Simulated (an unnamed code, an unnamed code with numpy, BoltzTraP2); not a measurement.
# HfO2: band edges, effective masses and transport, part 2 of 3

How do electrons and holes move in HfO2? Find the band edges, their curvature and the transport coefficients against doping.

unnamed code; DFT PBEsol, scalar-relativistic, plane waves, PAW.

So far, gap on the ground-state mesh (eV): step 2 (a first look on a coarse mesh) 4.05; step 3 (relaxing the atoms, k-mesh 6×6×6, smearing width 0.02 eV) 3.98; step 5 (k-mesh 6×6×6, smearing width 0.01 eV, other band count) 3.98.

**6. Boltzmann transport at constant relaxation time (continued)**

Rigid bands, constant relaxation time; rows that the mesh does not resolve are left out. Transport, by row, the first 40 of 48 rows:

```
T (K)  doping (cm^-3, + holes)  mu - E_VBM (eV)  S x (uV/K)  S y (uV/K)  S z (uV/K)  sigma/tau x (1/(Ω m s))  sigma/tau y (1/(Ω m s))  sigma/tau z (1/(Ω m s))  kappa_e/tau x (W/(m K s))  kappa_e/tau y (W/(m K s))  kappa_e/tau z (W/(m K s))  S² sigma/tau x (W/(m K² s))  S² sigma/tau y (W/(m K² s))  S² sigma/tau z (W/(m K² s))  R_H, B along z (cm³/C)  Lorenz number (1e-8 V²/K²)  conductivity mass (m_e)  minority/majority carriers  mean S with tau ~ 1/DOS (uV/K)
  300                 -1.00e21            4.156       -71.3       -48.7       -76.7                  2.25e19                  1.59e19                  7.81e18                    1.58e14                    1.08e14                    5.37e13                      1.14e11                      3.76e10                      4.60e10                -0.00596                        2.31                     1.83                    2.70e-71                           -27.4
  300                 -3.00e20            4.061      -123.1      -102.1      -113.8                  6.99e18                  6.19e18                  2.44e18                    4.73e13                    3.76e13                    1.74e13                      1.06e11                      6.46e10                      3.16e10                 -0.0202                        2.18                     1.62                    3.60e-69                             -62
  300                 -1.00e20            4.007      -189.8      -172.8      -174.7                  2.39e18                  2.26e18                  8.98e17                    1.53e13                    1.28e13                    5.62e12                      8.59e10                      6.76e10                      2.74e10                 -0.0613                        2.03                     1.52                    8.80e-68                          -124.4
  300                 -3.00e19            3.965      -280.8      -266.1      -266.7                  7.26e17                  7.02e17                  2.81e17                    4.49e12                    3.82e12                    1.63e12                      5.72e10                      4.97e10                      2.00e10                  -0.206                        1.94                     1.48                    1.50e-66                          -214.4
  300                 -1.00e19            3.933      -371.5      -357.5        -358                  2.43e17                  2.36e17                  9.48e16                    1.48e12                    1.27e12                    5.37e11                      3.36e10                      3.02e10                      1.22e10                  -0.618                        1.91                     1.47                    1.50e-65                          -304.7
  300                 -3.00e18            3.901      -473.9      -460.1      -460.7                  7.31e16                  7.12e16                  2.86e16                    4.43e11                    3.79e11                    1.60e11                      1.64e10                      1.51e10                       6.06e9                   -2.06                        1.89                     1.47                    1.70e-64                          -406.9
  300                 -1.00e18            3.873      -568.1      -554.5        -555                  2.44e16                  2.38e16                  9.53e15                    1.48e11                    1.26e11                    5.33e10                       7.87e9                       7.30e9                       2.94e9                   -6.18                        1.89                     1.47                    1.60e-63                          -501.1
  300                 -1.00e17            3.813      -766.3      -752.8      -753.3                  2.44e15                  2.38e15                  9.54e14                    1.47e10                    1.26e10                     5.33e9                       1.43e9                       1.35e9                       5.41e8                   -61.8                        1.89                     1.47                    1.60e-61                          -699.3
  300                  1.00e17           0.1937       819.4       886.8       869.6                  2.28e14                  1.93e15                  1.30e15                     9.96e8                    1.03e10                     6.91e9                       1.53e8                       1.52e9                       9.80e8                    54.5                        1.75                     2.45                    1.60e-61                           819.9
  300                  1.00e18           0.1341         621       688.4       671.2                  2.28e15                  1.93e16                  1.30e16                     9.96e9                    1.03e11                    6.91e10                       8.77e8                       9.17e9                       5.84e9                    5.45                        1.75                     2.45                    1.60e-63                           621.6
  300                  3.00e18           0.1056       526.5       593.8       576.7                  6.82e15                  5.80e16                  3.89e16                    2.99e10                    3.08e11                    2.07e11                       1.89e9                      2.05e10                      1.29e10                    1.81                        1.75                     2.45                    1.80e-64                           527.2
  300                  1.00e19           0.0742       423.1       490.3       473.3                  2.26e16                  1.94e17                  1.30e17                    9.95e10                    1.02e12                    6.90e11                       4.04e9                      4.66e10                      2.90e10                   0.544                        1.75                     2.44                    1.60e-65                           424.3
  300                  3.00e19           0.0449       329.4       396.3       379.6                  6.68e16                  5.83e17                  3.88e17                    2.98e11                    3.07e12                    2.07e12                       7.25e9                      9.16e10                      5.60e10                   0.181                        1.75                     2.44                    1.70e-66                           332.3
  300                  1.00e20           0.0108       229.3       294.8       279.1                  2.12e17                  1.96e18                  1.29e18                    9.93e11                    1.02e13                    6.86e12                      1.11e10                      1.71e11                      1.01e11                  0.0537                        1.74                     2.44                    1.30e-67                           237.4
  300                  3.00e20          -0.0254         145       204.5       191.9                  5.58e17                  6.01e18                  3.84e18                    2.98e12                    3.05e13                    2.04e13                      1.17e10                      2.52e11                      1.42e11                  0.0174                        1.72                     2.43                    1.10e-68                           165.5
  300                  1.00e21          -0.0825        81.5       106.7       104.1                  1.38e18                  2.05e19                  1.25e19                    1.08e13                    1.08e14                    7.16e13                       9.21e9                      2.33e11                      1.35e11                 0.00458                        1.84                     2.46                    3.60e-70                           103.2
  600                 -1.00e21            4.138        -130      -102.5      -129.9                  2.20e19                  1.47e19                  7.59e18                    2.77e14                    1.90e14                    9.81e13                      3.71e11                      1.55e11                      1.28e11                -0.00597                        2.13                     1.91                    9.40e-36                             -61
  600                 -3.00e20            4.029      -207.8      -175.1      -204.1                  6.81e18                  5.33e18                  2.38e18                    8.53e13                    6.00e13                    3.10e13                      2.94e11                      1.63e11                      9.90e10                 -0.0202                        2.02                     1.75                    2.60e-34                          -125.8
  600                 -1.00e20            3.956      -291.5      -258.9      -284.3                  2.30e18                  1.90e18                  8.18e17                    2.85e13                    2.02e13                    1.05e13                      1.95e11                      1.27e11                      6.61e10                 -0.0609                        1.97                     1.69                    3.20e-33                          -205.7
  600                 -3.00e19            3.888      -390.7      -358.5      -382.2                  6.94e17                  5.84e17                  2.49e17                    8.55e12                    6.08e12                    3.16e12                      1.06e11                      7.51e10                      3.64e10                  -0.204                        1.94                     1.66                    4.00e-32                          -303.8
  600                 -1.00e19            3.829        -484        -452      -475.2                  2.32e17                  1.96e17                  8.35e16                    2.85e12                    2.03e12                    1.05e12                      5.43e10                      4.01e10                      1.89e10                  -0.612                        1.93                     1.65                    3.70e-31                          -396.8
  600                 -3.00e18            3.766      -587.3      -555.3      -578.3                  6.96e16                  5.90e16                  2.51e16                    8.55e11                    6.09e11                    3.16e11                      2.40e10                      1.82e10                       8.39e9                   -2.04                        1.93                     1.65                    4.20e-30                          -499.9
  600                 -1.00e18            3.709      -681.8      -649.8      -672.8                  2.32e16                  1.97e16                  8.37e15                    2.85e11                    2.03e11                    1.05e11                      1.08e10                       8.31e9                       3.79e9                   -6.12                        1.93                     1.65                    3.80e-29                          -594.4
  600                 -1.00e17             3.59      -880.2      -848.2      -871.2                  2.32e15                  1.97e15                  8.37e14                    2.85e10                    2.03e10                    1.05e10                       1.80e9                       1.42e9                       6.35e8                   -61.2                        1.93                     1.65                    3.80e-27                          -792.8
  600                  1.00e17           0.4446       983.6       948.4       952.1                  1.86e14                  1.95e15                  1.26e15                     3.87e9                    1.58e10                    1.16e10                       1.80e8                       1.76e9                       1.14e9                    42.8                        1.53                     2.49                    3.80e-27                           922.9
  600                  1.00e18           0.3255       785.3         750       753.7                  1.86e15                  1.95e16                  1.26e16                    3.87e10                    1.58e11                    1.16e11                       1.14e9                      1.10e10                       7.13e9                    4.28                        1.53                     2.49                    3.80e-29                           724.6
  600                  3.00e18           0.2687       690.8       655.4         659                  5.57e15                  5.86e16                  3.77e16                    1.16e11                    4.74e11                    3.47e11                       2.66e9                      2.52e10                      1.64e10                    1.43                        1.53                     2.49                    4.20e-30                           629.9
  600                  1.00e19           0.2062       587.5       551.6       555.4                  1.85e16                  1.95e17                  1.26e17                    3.87e11                    1.58e12                    1.16e12                       6.40e9                      5.94e10                      3.87e10                   0.428                        1.54                     2.49                    3.80e-31                           526.4
  600                  3.00e19           0.1488       494.2       456.9       460.9                  5.55e16                  5.86e17                  3.76e17                    1.16e12                    4.75e12                    3.48e12                      1.36e10                      1.22e11                      8.00e10                   0.142                        1.54                     2.49                    4.20e-32                           432.3
  600                  1.00e20           0.0843       395.5       353.1       358.1                  1.83e17                  1.95e18                  1.25e18                    3.88e12                    1.59e13                    1.16e13                      2.87e10                      2.44e11                      1.61e11                   0.042                        1.55                     2.49                    3.60e-33                           330.4
  600                  3.00e20           0.0212       314.8       258.4       265.8                  5.41e17                  5.86e18                  3.74e18                    1.17e13                    4.86e13                    3.53e13                      5.36e10                      3.91e11                      2.64e11                  0.0134                        1.57                      2.5                    3.50e-34                           240.1
  600                  1.00e21          -0.0638       254.5       154.2       168.8                  1.82e18                  1.92e19                  1.23e19                    3.87e13                    1.72e14                    1.22e14                      1.18e11                      4.57e11                      3.52e11                 0.00345                        1.66                     2.53                    2.00e-35                           144.2
  900                 -1.00e21            4.108      -170.3      -147.5      -176.8                  2.08e19                  1.35e19                  7.30e18                    3.39e14                    2.37e14                    1.36e14                      6.05e11                      2.94e11                      2.28e11                -0.00606                         1.9                     2.03                    9.80e-24                           -94.8
  900                 -3.00e20            3.979        -261      -230.6      -263.6                  6.49e18                  4.61e18                  2.27e18                    1.07e14                    7.57e13                    4.20e13                      4.42e11                      2.45e11                      1.58e11                 -0.0204                        1.86                      1.9                    1.70e-22                          -174.7
  900                 -1.00e20            3.882      -350.7      -318.4      -351.6                  2.19e18                  1.61e18                  7.71e17                    3.60e13                    2.56e13                    1.42e13                      2.69e11                      1.63e11                      9.53e10                 -0.0613                        1.84                     1.85                    1.80e-21                          -261.1
  900                 -3.00e19            3.784      -452.5      -419.7      -452.6                  6.59e17                  4.91e17                  2.33e17                    1.09e13                    7.72e12                    4.28e12                      1.35e11                      8.65e10                      4.77e10                  -0.204                        1.84                     1.83                    2.10e-20                          -361.7
  900                 -1.00e19            3.698      -546.6      -513.6      -546.5                  2.20e17                  1.65e17                  7.78e16                    3.63e12                    2.58e12                    1.43e12                      6.57e10                      4.34e10                      2.32e10                  -0.614                        1.83                     1.83                    1.90e-19                          -455.5
  900                 -3.00e18            3.604      -650.1      -617.1        -650                  6.60e16                  4.95e16                  2.34e16                    1.09e12                    7.73e11                    4.29e11                      2.79e10                      1.88e10                       9.86e9                   -2.05                        1.83                     1.83                    2.20e-18                          -558.9
  900                 -1.00e18            3.519      -744.8      -711.7      -744.6                  2.20e16                  1.65e16                  7.78e15                    3.63e11                    2.58e11                    1.43e11                      1.22e10                       8.36e9                       4.32e9                   -6.14                        1.83                     1.83                    2.00e-17                          -653.5
  900                 -1.00e17             3.34      -943.2      -910.1        -943                  2.20e15                  1.65e15                  7.78e14                    3.63e10                    2.58e10                    1.43e10                       1.96e9                       1.37e9                       6.92e8                   -61.4                        1.83                     1.83                    2.00e-15                          -851.9
```

Mean of the diagonal. The Seebeck coefficient by p-type doping:

```
p-type doping (cm^-3)  300 K (μV/K)  600 K (μV/K)  900 K (μV/K)
               1.0e17           859           961          1022
               1.0e18           660           763           824
               3.0e18           566           668           730
               1.0e19           462           565           626
               3.0e19           368           471           531
               1.0e20           268           369           428
               3.0e20           180           280           335
               1.0e21          97.4           192           234
```

The density of states has structure finer than the step of the table below, so its rows give means over 0.2 eV, whole bins alone (the curve runs from -1.5 to 5.46 eV). Peaks (eV: height): -1.22: 12.6, -1.06: 15.4, -0.86: 14.4, -0.62: 12.8, 4.70: 6.85, 5.10: 9.62.

The density of states by energy, zero at the valence-band maximum; means over each step:

```
energy (eV)  density of states (states/eV/cell)
       -1.4                                11.4
       -1.2                                11.8
       -1.0                                13.5
       -0.8                                12.7
       -0.6                                10.9
       -0.4                                5.37
       -0.2                                2.59
        0.0                               0.872
        0.2                                   0
        0.4                                   0
        0.6                                   0
        0.8                                   0
        1.0                                   0
        1.2                                   0
        1.4                                   0
        1.6                                   0
        1.8                                   0
        2.0                                   0
        2.2                                   0
        2.4                                   0
        2.6                                   0
        2.8                                   0
        3.0                                   0
        3.2                                   0
        3.4                                   0
        3.6                                   0
        3.8                                   0
        4.0                               0.335
        4.2                                1.70
        4.4                                3.23
        4.6                                5.91
        4.8                                6.27
        5.0                                5.90
        5.2                                8.41
```

Settings: bands on 10×8×8 points, 1204 star functions (5 a point), sums on 48×48×48; no shift of the gap.

The thermal density-of-states mass of electrons, 1.7 mₑ, agrees with 1.6 mₑ from the curvature and the valley count.

[end of part 2 of 3]

Simulated data, not a measurement (program: the unnamed code with numpy).

Wall times in the study that this comes from, which may hold more runs than are used here (unnamed code, PBEsol, HfO2, 12 atoms, cutoff 420 eV), all on 4 threads of Arm Neoverse V2, shared host:

| run | k-mesh | dense mesh | wall time |
| --- | --- | --- | --- |
| SCF | 4×4×4 | – | 7 s |
| relaxation of atoms | 6×6×6 | – | 2.1 min |
| SCF, dense-mesh levels and bands, from a saved state | 6×6×6 | 10×8×8 | 57 s |
| SCF and states at listed k-points, from a saved state | 6×6×6 | – | 41 s |

Each time is that of one step. Some steps read the files of earlier runs, which need not all be listed here.

[Launcher and loader lines and one remark on files are left out of these logs.]

[Logs are printed without paths, hosts, clocks, repeated set-up lines and the standing remarks that a program may print on its own settings, such as how far it seeks lower states.]

[Hosts, paths, dates, database ids (printed as entryN), source tags and the programs' standing remarks are cut or masked in the printed files.]
